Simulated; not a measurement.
# TiSe2 (model structure): what the settings do to the optical spectrum

How far do the settings move the optical read-outs of TiSe2 (model structure)? The cell was made here by substitution or stacking, whether or not such a phase is known.

Calculated with an electronic-structure code; DFT, PBE, plane-wave PAW, default files, scalar-relativistic, independent-particle optical response without local fields.

**1. The structure**

The cell holds 3 atoms: 2 Se and 1 Ti. Cell: a = 3.592 Å, b = 6.222 Å, c = 30.260 Å, α = 90.0°, β = 90.0°, γ = 30.0°. All S replaced by Se in a single layer of TiS2. Vacuum lies along c. The height across the vacuum is the one that the program set for its solve, not the one typed.

**2. Relaxation**

The structure was built or cut out here, so it is relaxed before any spectrum is computed.

This step: DFT, PBE, plane-wave PAW, default files, scalar-relativistic, relaxation.

input.yaml reads:

```yaml
crystal:
  lattice:
    - [3.59247676, 0.0, 0.0]
    - [5.38871512, 3.11117612, 0.0]
    - [0.0, 0.0, 19.01053585]
  atoms:
    - { symbol: Se, position: [0.0, 0.33333333, 0.41504123] }
    - { symbol: Se, position: [0.0, 0.33333333, 0.58495877] }
    - { symbol: Ti, position: [0.0, 0.0, 0.5] }
  periodic: [true, true, false]
kpoints:
  mp_grid: { grid: [14, 14, 1] }
scf:
  occupations: { method: fermi_dirac, width: 0.05 }
hamiltonian:
  xc: pbe
  pseudopotentials: { kind: paw }
output:
  forces: true
  stress: true
relax:
  f_tol: 0.02
  max_steps: 50
  cell: {}
```

Started as:

```console
> dft run input.yaml --threads 4 --pin off --max-ram 8192MiB --backend cpu --events-out ev --progress --plain --runs-dir out
```

Numbers of over 12 decimals in the logs are rounded to 6 here.

What it wrote:

```text
[...]
cell:  # Å, volume = 319.6594 Å³
    - [3.492535, 1.1225770896907134e-8, 0]
    - [5.238802, 3.024624, 0]
    - [0, 0, 30.260447]
  atoms:
    - { symbol: Se, position: [-1.1102230246251565e-16, 0.333333, 0.260600] }
    - { symbol: Se, position: [-1.1102230246251565e-16, 0.333333, 0.367631] }
    - { symbol: Ti, position: [0, -1.2335811063042612e-17, 0.314115] }
[key lines of the parts left out:]
SCF converged after 7 iterations
Free energy (F): -13440.834479 eV
Fermi energy:    -5.865333 eV
P = ½ c Tr σ = 0.0049 N/m
```

Run time: 28 s. Hardware: 4 threads of AMD EPYC 7R13 (Zen 3), shared host; peak memory 0.83 GiB.

With the open boundary the program solves in a cell lengthened to 30.3 Å along the normal; volumes below are of that cell.

Step by step:

```tsv
step	energy less that of the first step (eV)	largest force component (eV/Å)	volume (Å³)
1	0.0000	0.2399	338.22
2	-0.0545	0.0889	321.23
3	-0.0524	0.1800	317.68
4	-0.0555	0.0005	319.66
5*	-0.0552	0.0004	319.66
```

Relaxation steps marked * repeat the geometry before them on a plane-wave basis chosen anew for their cell, so energy and pressure can jump there. Relaxation step 3 was tried and not accepted.

The run keeps the 12 symmetry operations that it works with, so distortions that break them were not tested.

```tsv
cell as run	before	after	change
a (Å)	3.592	3.493	-2.8 %
b (Å)	6.222	6.049	-2.8 %
```

The relaxed structure:

```xyz
3
Lattice="3.4925 0.0000 0.0000 5.2388 3.0246 0.0000 0.0000 0.0000 30.2604" Properties=species:S:1:pos:R:3
Se    1.7463    1.0082    7.8859
Se    1.7463    1.0082   11.1247
Ti    0.0000    0.0000    9.5053
```

The relaxation ends with a largest force component of 4.0e-4 eV/Å.

**3. Spectrum**

The spectrum is a sum over vertical transitions between filled and empty bands at the fixed density, so many empty bands are needed.

This step: DFT, PBE, plane-wave PAW, default files, scalar-relativistic, independent-particle optical response without local fields.

input.yaml reads:

```yaml
crystal:
  lattice:
    - [3.4925349144, 1.12e-08, 0.0]
    - [5.2388023618, 3.0246239763, 0.0]
    - [0.0, 0.0, 18.24]
  atoms:
    - { symbol: Se, position: [0.0, 0.3333333333, 0.4112172899] }
    - { symbol: Se, position: [0.0, 0.3333333333, 0.5887827101] }
    - { symbol: Ti, position: [0.0, 0.0, 0.5] }
kpoints:
  mp_grid: { grid: [15, 15, 1] }
scf:
  occupations: { method: fixed }
hamiltonian:
  xc: pbe
  pseudopotentials: { kind: paw }
output:
  optics:
    e_range: [0, 15]
    de: 0.05
    sigma: 0.1
    nscf_kmesh: { grid: [27, 27, 1] }
    bands: { spectra_wanted_up_to: 15 }
```

What it wrote:

```text
[...]
Crystal: 3 atoms, lattice volume = 192.680 Å³
Basis set: ecut = 420 eV, 3727 PW (Γ)
Bands: 27, of which v1, the nominal top of the filled ones, is band 22 counted from 1 (21 counted from 0)
[...]
k-points: 27 of 225 (time reversal used)
[...]
SCF 1 converged in 10 iterations: F = -13440.834570 eV  dr2 = 6.53e-12
[...]
SCF converged after 10 iterations
Free energy (F): -13440.834570 eV
[...]
Fermi energy:    -1.065418 eV
[...]
(head of the table of spectra)
# eps_inf(xx yy zz) = 6.898911 6.898911 4.303380
# eps_inf_bands = all
# eps_inf_summed_bands(xx yy zz) = 6.879842 6.879842 4.285412
# eps_inf_completed(xx yy zz) = 6.898911 6.898911 4.303380
# k_sum = mesh_cells
# eps2_relative_error = 0.0007
# eps_inf_relative_error = 0.0037
# f_sum_n_eff(xx yy zz) = 19.202604 19.202604 19.261643 of n_electrons = 44.000000
# f_sum_n_eff_momentum_only(xx yy zz) = 17.106110 17.106110 17.116973
# n_bands = 62
# n_bands_set_by = photon_energy
# valid_up_to_ev = 20.504223
# evaluated_top_ev = 79.850000
# all_electron_strengths = true
# band_completion = completed
# lanczos_steps = 8
# wanted_up_to_ev = 15.000000
# change_inside_cells = 0.0003 (estimated)
```

It took 50 s on 4 threads; peak memory 1.7 GiB.

This step gave:

- static polarisability along x: 8.562 Å
- onset (0.5 % absorbance, or the direct gap if higher): 0.9323 eV
- strongest absorbance peak: 3.479 eV
- peak absorbance: 21.13 %
- least direct gap on the mesh: 0.9323 eV
- bands summed: 62
- spectra valid up to: 20.50 eV
- program's estimate of the k-sum error in Im epsilon: 0.07 %
- electrons in the f-sum: 19.20

The absorbance of the free sheet, E ∥ x or y has structure finer than the step of the table below, so its rows give means over 0.5 eV, whole bins alone (the curve runs from 0 to 15 eV). Peaks (eV: height): 1.00: 8.76, 3.50: 21.1, 5.10: 14.7, 7.10: 5.84, 8.65: 16.3, 9.15: 14.6, 11.35: 13.1.

Absorbance of the free sheet, E ∥ x or y against photon energy; means over each step:

```tsv
photon energy (eV)	absorbance of the free sheet, E ∥ x or y (%)
0.5	0.00506
1.0	5.35
1.5	4.38
2.0	1.83
2.5	2.67
3.0	16.4
3.5	19.7
4.0	13.3
4.5	11.0
5.0	13.0
5.5	5.55
6.0	3.27
6.5	3.62
7.0	4.31
7.5	3.83
8.0	9.77
8.5	13.5
9.0	13.5
9.5	13.7
10.0	13.4
10.5	9.51
11.0	8.88
11.5	12.2
12.0	7.89
12.5	7.98
13.0	6.64
13.5	6.31
14.0	5.47
14.5	6.08
```

**4. Biaxial strain, x +4.0 %, y +4.0 %**

How does the response follow a deformation of the cell?

input.yaml, the sections that differ from step 3:

```yaml
crystal:
  lattice:
    - [3.6322363109, 1.17e-08, 0.0]
    - [5.4483544563, 3.1456089353, 0.0]
    - [0.0, 0.0, 18.24]
  atoms:
    - { symbol: Se, position: [0.0, 0.3333333333, 0.4112172899] }
    - { symbol: Se, position: [0.0, 0.3333333333, 0.5887827101] }
    - { symbol: Ti, position: [0.0, 0.0, 0.5] }
kpoints:
  mp_grid: { grid: [14, 14, 1] }
# scf, hamiltonian, output: as in step 3
```

What it wrote:

```text
[...]
Crystal: 3 atoms, lattice volume = 208.403 Å³
Basis set: ecut = 420 eV, 4021 PW (Γ)
Bands: 27, of which v1, the nominal top of the filled ones, is band 22 counted from 1 (21 counted from 0)
[...]
k-points: 24 of 196 (time reversal used)
[...]
SCF 1 converged in 11 iterations: F = -13440.725044 eV  dr2 = 4.64e-12
[...]
SCF converged after 11 iterations
Free energy (F): -13440.725044 eV
[...]
Fermi energy:    -1.473732 eV
[...]
(head of the table of spectra)
# eps_inf(xx yy zz) = 5.758464 5.758464 4.191428
# eps_inf_bands = all
# eps_inf_summed_bands(xx yy zz) = 5.740419 5.740419 4.174091
# eps_inf_completed(xx yy zz) = 5.758464 5.758464 4.191428
# k_sum = mesh_cells
# eps2_relative_error = 0.0074
# eps_inf_relative_error = 0.0038
# f_sum_n_eff(xx yy zz) = 19.144546 19.144546 19.165273 of n_electrons = 44.000000
# f_sum_n_eff_momentum_only(xx yy zz) = 17.112112 17.112112 17.084012
# n_bands = 64
# n_bands_set_by = photon_energy
# valid_up_to_ev = 20.083155
# evaluated_top_ev = 80.200000
# all_electron_strengths = true
# band_completion = completed
# lanczos_steps = 8
# wanted_up_to_ev = 15.000000
# change_inside_cells = 0.0003 (estimated)
```

Wall time 49 s (4 threads); peak memory 1.8 GiB; 3.2 min of CPU time.

This step gave:

- static polarisability along x: 6.907 Å
- onset (0.5 % absorbance, or the direct gap if higher): 1.059 eV
- strongest absorbance peak: 3.274 eV
- peak absorbance: 21.75 %
- least direct gap on the mesh: 0.8589 eV
- bands summed: 64
- spectra valid up to: 20.08 eV
- program's estimate of the k-sum error in Im epsilon: 0.74 %
- electrons in the f-sum: 19.14

The atoms keep their fractional positions in the strained cell; they aren't relaxed.

The absorbance of the free sheet has structure finer than the step of the table below, so its rows give means over 0.5 eV, whole bins alone (the curve runs from 0 to 15 eV). Peaks (eV: height): base run 1.00: 8.76, 3.50: 21.1, 5.10: 14.7, 7.10: 5.84, 8.65: 16.3, 9.15: 14.6, 11.35: 13.1; biaxial strain, x +4.0 %, y +4.0 % 2.55: 12.3, 3.25: 21.7, 4.65: 14.2, 7.65: 12.2, 8.45: 14.2, 9.55: 14.1, 10.85: 12.3.

The runs together. The absorbance of the free sheet by photon energy; means over each step:

```tsv
photon energy (eV)	base run (%)	biaxial strain, x +4.0 %, y +4.0 % (%)
0.5	0.00506	0
1.0	5.35	1.46
1.5	4.38	5.29
2.0	1.83	2.58
2.5	2.67	8.66
3.0	16.4	16.4
3.5	19.7	17.3
4.0	13.3	10.5
4.5	11.0	12.3
5.0	13.0	7.13
5.5	5.55	2.48
6.0	3.27	3.97
6.5	3.62	3.73
7.0	4.31	3.53
7.5	3.83	7.85
8.0	9.77	10.0
8.5	13.5	12.6
9.0	13.5	12.1
9.5	13.7	13.2
10.0	13.4	10.6
10.5	9.51	8.39
11.0	8.88	10.3
11.5	12.2	9.28
12.0	7.89	7.01
12.5	7.98	7.57
13.0	6.64	5.77
13.5	6.31	5.55
14.0	5.47	6.25
14.5	6.08	5.98
```

The static polarisability goes from 8.56 to 6.91 Å, the least direct gap goes from 0.932 to 0.859 eV, the onset goes from 0.932 to 1.06 eV and the strongest peak goes from 3.48 to 3.27 eV, at about the same cost.

**5. Uniaxial strain, x +4.0 %**

Deforming the cell changes overlaps and with them gaps and oscillator strengths.

input.yaml: that of step 4 with these lines changed.

```diff
@@ -2,4 +2,4 @@
   lattice:
-    - [3.6322363109, 1.17e-08, 0.0]
-    - [5.4483544563, 3.1456089353, 0.0]
+    - [3.6322363109, 1.12e-08, 0.0]
+    - [5.4483544563, 3.0246239763, 0.0]
     - [0.0, 0.0, 18.24]
@@ -10,3 +10,3 @@
 kpoints:
-  mp_grid: { grid: [14, 14, 1] }
+  mp_grid: { grid: [15, 15, 1] }
 scf:
@@ -21,3 +21,3 @@
     sigma: 0.1
-    nscf_kmesh: { grid: [27, 27, 1] }
+    nscf_kmesh: { grid: [26, 26, 1] }
     bands: { spectra_wanted_up_to: 15 }
```

What it wrote:

```text
[...]
Crystal: 3 atoms, lattice volume = 200.387 Å³
Basis set: ecut = 420 eV, 3881 PW (Γ)
Bands: 27, of which v1, the nominal top of the filled ones, is band 22 counted from 1 (21 counted from 0)
[...]
k-points: 64 of 225 (time reversal used)
[...]
SCF 1 converged in 11 iterations: F = -13440.793818 eV  dr2 = 7.30e-13
[...]
SCF converged after 11 iterations
Free energy (F): -13440.793818 eV
[...]
Fermi energy:    -1.271374 eV
[...]
(head of the table of spectra)
# eps_inf(xx yy zz) = 5.946946 6.646494 4.246581
# eps_inf_bands = all
# eps_inf_summed_bands(xx yy zz) = 5.928400 6.628017 4.228931
# eps_inf_completed(xx yy zz) = 5.946946 6.646494 4.246581
# k_sum = mesh_cells
# eps2_relative_error = 0.0073
# eps_inf_relative_error = 0.0038
# f_sum_n_eff(xx yy zz) = 19.171919 19.179815 19.212544 of n_electrons = 44.000000
# f_sum_n_eff_momentum_only(xx yy zz) = 17.116999 17.107080 17.100253
# n_bands = 63
# n_bands_set_by = photon_energy
# valid_up_to_ev = 20.052150
# evaluated_top_ev = 80.250000
# all_electron_strengths = true
# band_completion = completed
# lanczos_steps = 8
# wanted_up_to_ev = 15.000000
# change_inside_cells = 0.0003 (estimated)
```

The job ended after 1.7 min (4 threads; peak memory 3.6 GiB; 6.7 min of CPU time).

Read-outs, printed or worked out from the files:

| Quantity | Value |
| --- | --- |
| static polarisability along x | 7.180 Å |
| onset (0.5 % absorbance, or the direct gap if higher) | 0.8635 eV |
| strongest absorbance peak | 3.344 eV |
| peak absorbance | 20.73 % |
| least direct gap on the mesh | 0.8635 eV |
| bands summed | 63 |
| spectra valid up to | 20.05 eV |
| program's estimate of the k-sum error in Im epsilon | 0.73 % |
| electrons in the f-sum | 19.17 |

The atoms keep their fractional positions in the strained cell; they aren't relaxed.

The static polarisability goes from 8.56 to 7.18 Å, the least direct gap goes from 0.932 to 0.863 eV, the onset goes from 0.932 to 0.863 eV and the strongest peak goes from 3.48 to 3.34 eV, at 2.1 times the base run's time.

**6. Cost and result**

Times are for 4 threads of AMD EPYC 7R13 (Zen 3), shared host. Results by setting:

```tsv
no.	run	static polarisability along x (Å)	onset (0.5 % absorbance, or the direct gap if higher) (eV)	least direct gap on the mesh (eV)	strongest absorbance peak (eV)	time	memory (GiB)
1	spectrum	8.562	0.9323	0.9323	3.479	50 s	1.7
2	biaxial strain, x +4.0 %, y +4.0 %	6.907	1.059	0.8589	3.274	49 s	1.8
3	uniaxial strain, x +4.0 %	7.180	0.8635	0.8635	3.344	1.7 min	3.6
```

**7. Outcome**

| Item | Value |
| --- | --- |
| static polarisability along x | 8.56 Å |
| onset (0.5 % absorbance, or the direct gap if higher) | 0.932 eV |
| strongest absorbance peak | 3.48 eV |
| peak absorbance | 21.1 % |

What this shows: The static polarisability moves most in “biaxial strain, x +4.0 %, y +4.0 %” (-19 %) and “uniaxial strain, x +4.0 %” (-16 %). Lines 0.1 eV wide carry a tail of absorption under the direct gap, past the threshold already at 0.80 eV. Across the runs of step 6 the static polarisability along x runs from 6.91 Å (biaxial strain, x +4.0 %, y +4.0 %) to 8.56 Å (spectrum), while the wall time spans a factor of 2.1. Excitons and phonon-assisted transitions are missing, and so are local fields; PBE gaps are as a rule too small, which pulls the onset down and the polarisability up. In the base run ε includes the program's bounded estimate of what the bands above those summed add. In the base run the cell is 18.2 Å high, and the in-plane polarisability is (ε − 1) times that height over 4π; a run in another cell uses its own height. Besides steps told in other documents, this task had 1 step that the program refused or didn't finish and 1 step that ran out of time; those not told in a step above aren't shown.

[Logs are printed without paths, hosts, clocks, repeated set-up lines and the standing remarks that a program may print on its own settings, such as how far it seeks lower states.]

[Hosts, paths, dates, database ids (printed as entryN), source tags and the programs' standing remarks are cut or masked in the printed files.]
